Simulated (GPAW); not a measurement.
# Energy-loss spectra of InP at finite momentum

What would EELS show for InP at finite q? The cell comes from an older database entry, whose edges can differ from later determinations, mostly by under a per cent.

Calculated with GPAW 26.7.0; DFT, LDA, plane-wave PAW (GPAW data sets), scalar-relativistic, RPA, finite momentum transfer.

The database entry behind the starting cell differs from later determinations by our own check (0.1 to 0.3 % short, probably kX units), so it need not match the best structure at ambient conditions.

**1. Starting point**

Symmetry: F-43m, No. 216, cubic system. The conventional cell has a = 5.861 Å, b = 5.861 Å, c = 5.861 Å, α = 90.00°, β = 90.00°, γ = 90.00°. Nearest to In lie 4 P at 2.54 Å. P has 4 In at 2.54 Å nearest. Farther neighbours are not listed.

**2. Ground state**

The self-consistent density comes first; it also tells whether there is a gap, which decides the occupations and the need for a Drude term.

This step: DFT, LDA, plane-wave PAW (GPAW data sets), scalar-relativistic, ground state (GPAW 26.7.0).

gs.py

```python
from ase import Atoms
from ase.dft.bandgap import bandgap
from gpaw import GPAW, PW, FermiDirac

atoms = Atoms(['In', 'P'],
              cell=[[0.000000000000, 2.930500000000, 2.930500000000],
                    [2.930500000000, 0.000000000000, 2.930500000000],
                    [2.930500000000, 2.930500000000, 0.000000000000]],
              scaled_positions=[[0.000000000000, 0.000000000000, 0.000000000000],
                                [0.750000000000, 0.750000000000, 0.750000000000]],
              pbc=[True, True, True])
atoms.calc = GPAW(mode=PW(400), xc='LDA', kpts={'size': (7, 7, 7), 'gamma': True},
                  occupations=FermiDirac(0.05), maxiter=150, txt='gs.txt')
print('energy (eV)', atoms.get_potential_energy())
print('Fermi level (eV)', atoms.calc.get_fermi_level())
print('valence electrons', atoms.calc.get_number_of_electrons())
print('gap (eV)', bandgap(atoms.calc, output=None)[0])
print('direct gap (eV)', bandgap(atoms.calc, direct=True, output=None)[0])
atoms.calc.write('gs.gpw')
```

The run is started by

```sh
OMP_NUM_THREADS=1 python gs.py
```

Numbers of over 12 decimals in the logs are rounded to 6 here.

Output:

```text
__  _  _
 | _ |_)|_||  |
 |__||  | ||/\| - 26.7.0

Versions:
  Python: 3.12.14
  ASE:    3.29.0
  Numpy:  2.5.5
  Scipy:  1.18.1
  Libxc:  7.0.0

Input parameters:
  mode=PW(ecut=400.0),
  kpts=MonkhorstPack(size=(7, 7, 7), gamma=True),
  maxiter=150,
  occupations=Occupations(name='fermi-dirac', width=0.05, fixmagmom=False),
  xc=XC(name='LDA')

Diagonalizing LCAO Hamiltonian
Converting LCAO to pw mode

[...]
|          1 |        -9.398 |     2.000 |
|          2 |        -9.398 |     2.000 |
[...]
|         11 |         8.608 |     0.000 |
|         12 |         8.608 |     0.000 |

Gap: 0.472 eV
Transition (v -> c):
  (s=0, k=0, n=8, [0.00, 0.00, 0.00]) -> (s=0, k=0, n=9, [0.00, 0.00, 0.00])
No difference between direct/indirect transitions

--- standard output ---
energy (eV) -9.751001
Fermi level (eV) 4.941848
valence electrons 18.0
gap (eV) 0.471787
direct gap (eV) 0.471787
[key lines of the parts left out:]
Converged in 8 steps
Free energy:      -9.751027
dipole moment: (-17.011254, -17.011254, -17.011254)  # |e|*Ang
```

It took 4.7 s on 1 thread of Arm Neoverse V1, shared host; peak memory 0.13 GiB.

This step gave:

* energy: -9.751 eV
* Fermi energy: 4.942 eV
* gap on the k-mesh: 0.4718 eV
* direct gap on the mesh: 0.4718 eV
* electrons: 18

There is a gap, 0.47 eV on this mesh (points off the mesh can give less).

**3. Bands for the response**

At the fixed density, many empty bands are solved on the mesh of the response, since the spectrum sums over them.

This step: DFT, LDA, plane-wave PAW (GPAW data sets), scalar-relativistic, bands at fixed density (GPAW 26.7.0).

nscf.py

```python
from ase.dft.bandgap import bandgap
from gpaw import GPAW, FermiDirac

calc = GPAW('gs.gpw').fixed_density(kpts={'size': (16, 16, 16), 'gamma': True}, nbands=41, convergence={'bands': 35},
                                    occupations=FermiDirac(0.001), txt='nscf.txt')
print('gap (eV)', bandgap(calc, output=None)[0])
print('direct gap (eV)', bandgap(calc, direct=True, output=None)[0])
print('top band over the Fermi level (eV)', min(calc.get_eigenvalues(kpt=k)[34] for k in range(len(calc.get_ibz_k_points()))) - calc.get_fermi_level())
calc.write('full.gpw', mode='all')
```

The run is started by

```sh
OMP_NUM_THREADS=1 python nscf.py
```

Output:

```text
Diagonalizing LCAO Hamiltonian
Converting LCAO to pw mode
convergence criteria:
- Maximum integral of absolute [eigenst]ate change: 4e-08 eV^2 / valence electron
maximum number of iterations: 150

SCF iterations
|iter     |      energy | eigst |  dens |
|iter:   1||             | +3.40 |       |
|iter:   2||             | +1.94 |       |
|iter:   3||             | +0.96 |       |
[...]
|iter:  14||             | -6.63 |       |
|iter:  15||             | -7.22 |       |
|iter:  16||             | -7.73c|       |
SCF steps: 16
  __  _  _
 | _ |_)|_||  |
 |__||  | ||/\| - 26.7.0

Versions:
  Python: 3.12.14
  ASE:    3.29.0
  Numpy:  2.5.5
  Scipy:  1.18.1
  Libxc:  7.0.0

Input parameters:
  mode=PW(ecut=400.0),
  convergence={'bands': 35},
  gpts=array([20, 20, 20]),
  kpts=MonkhorstPack(size=(16, 16, 16), gamma=True),
  maxiter=150,
  nbands=41,
  occupations=Occupations(name='fermi-dirac', width=0.001, fixmagmom=False),
  parallel={},
  xc=XC(name='LDA')

--- standard output ---
gap (eV) 0.471787
direct gap (eV) 0.471787
top band over the Fermi level (eV) 29.503343
```

Wall time 2.1 min (1 thread); peak memory 0.25 GiB.

**4. Loss at finite momentum**

The inverse dielectric function at finite momentum is what electrons and inelastic X-rays measure.

This step: DFT, LDA, plane-wave PAW (GPAW data sets), scalar-relativistic, RPA, finite momentum transfer (GPAW 26.7.0).

eels.py

```python
import numpy as np
from gpaw.response.df import DielectricFunction

df = DielectricFunction('full.gpw', frequencies={'type': 'nonlinear', 'domega0': 0.03, 'omega2': 8},
                        ecut=50,
                        eta=0.1,
                        nbands=35,
                        txt='df.txt')
for i, q_c in enumerate([[0.0000000000, 0.0000000000, 0.1250000000], [0.0000000000, 0.0000000000, 0.2500000000], [0.0000000000, 0.0000000000, 0.5000000000]]):
    df.get_eels_spectrum(xc='RPA', q_c=np.array(q_c), filename=f'eels_{i}.csv')
```

The run is started by

```sh
OMP_NUM_THREADS=1 python eels.py
```

Output:

```text
Using integrator: PointIntegrator
NonLinearFrequencyDescriptor(from 0.000 to 49.084 eV, 463 points)
Nonperiodic BCs:  [False False False]
Using integrator: PointIntegrator
NonLinearFrequencyDescriptor(from 0.000 to 49.084 eV, 463 points)
Nonperiodic BCs:  [False False False]

Calculating chi0 body with:
    Ground state adapter containing:
    Number of spins: 1
    Number of kpoints: 4096
    Number of irreducible kpoints: 145
    Number of completely occupied states: 9
    Number of partially occupied states: 9

    Linear response parametrization:
    q_c: [0.0, 0.0, 0.125]
    Number of frequency points: 463
    Planewave cutoff: 50.0
    Number of bands: 35
    Number of planewaves: 43
    Broadening (eta): 0.1

Integrating chi0 body.

Symmetries of q_c:
    Direct symmetries (Uq -> q): 6
    Indirect symmetries (TUq -> q): 0
In total 6 allowed symmetries.

816 groups of equivalent kpoints. 80.078125% reduction.

Integral kind: spectral function
```

The job ended after 68 s (1 thread; peak memory 0.26 GiB).

Read-outs, printed or worked out from the files:

```
centre of weight of the strongest loss peak in the window : 14.27 eV
```

The momentum lies along (0.58, 0.58, -0.58); shown as far as the bands summed reach, 29 eV; sum at mesh points, not converged in k. The loss function −Im 1/ε(q,E) by energy loss; read off at these points:

| energy loss (eV) | q = 0.23 Å⁻¹ | q = 0.46 Å⁻¹ | q = 0.93 Å⁻¹ |
| --- | --- | --- | --- |
| 0.0 | 0 | 0 | 0 |
| 1.0 | 0.00208 | 0.00115 | 7.5e-4 |
| 2.0 | 0.0153 | 0.00514 | 0.00280 |
| 3.0 | 0.0415 | 0.0178 | 0.00973 |
| 4.0 | 0.0572 | 0.0500 | 0.0255 |
| 5.0 | 0.0869 | 0.0773 | 0.0576 |
| 6.0 | 0.104 | 0.111 | 0.0815 |
| 7.0 | 0.159 | 0.134 | 0.0923 |
| 8.0 | 0.234 | 0.203 | 0.171 |
| 9.0 | 0.306 | 0.338 | 0.193 |
| 10.0 | 0.428 | 0.397 | 0.254 |
| 11.0 | 0.577 | 0.549 | 0.379 |
| 12.0 | 0.984 | 0.799 | 0.396 |
| 13.0 | 1.67 | 1.14 | 0.500 |
| 14.0 | 2.47 | 1.71 | 0.707 |
| 14.5 | 2.69 | 2.03 | 0.751 |
| 15.0 | 2.26 | 2.07 | 0.882 |
| 15.1 | 2.15 | 2.08 | 0.938 |
| 16.0 | 1.25 | 1.56 | 1.12 |
| 17.0 | 1.33 | 1.46 | 1.15 |
| 18.0 | 1.00 | 1.14 | 1.24 |
| 19.0 | 0.953 | 1.07 | 1.16 |
| 20.0 | 0.953 | 1.05 | 1.30 |
| 21.0 | 0.735 | 0.776 | 1.15 |
| 22.0 | 0.545 | 0.587 | 0.919 |
| 23.0 | 0.500 | 0.520 | 0.749 |
| 24.0 | 0.373 | 0.391 | 0.543 |
| 25.0 | 0.450 | 0.463 | 0.584 |
| 26.0 | 0.421 | 0.413 | 0.515 |
| 27.0 | 0.369 | 0.368 | 0.461 |
| 28.0 | 0.321 | 0.325 | 0.398 |
| 29.0 | 0.269 | 0.281 | 0.328 |

The loss function −Im 1/ε(q,E) (q = 0.23 Å⁻¹) has its highest peak at 14.5 eV.

**5. What came out**

| Property | Result |
| --- | --- |
| centre of weight of the strongest loss peak in the window (loss at finite momentum, q = 0.23 per Å) | 14.3 eV |

**Reading.** At q = 0.23 Å⁻¹ the loss function has distinct maxima near 14.5 eV, 16.8 eV and 18.4 eV. Heights and fine structure depend on the k-mesh and the broadening typed. The window ends at 29 eV, and stronger loss can lie above it. Excitons are missing, and the LDA gap sets the onset of loss too low as a rule.

[Machine, clock and banner lines and Python warnings are left out of the logs.]

[Logs are printed without paths, hosts, clocks, repeated set-up lines and the standing remarks that a program may print on its own settings, such as how far it seeks lower states.]

[Hosts, paths, dates, database ids (printed as entryN), source tags and the programs' standing remarks are cut or masked in the printed files.]
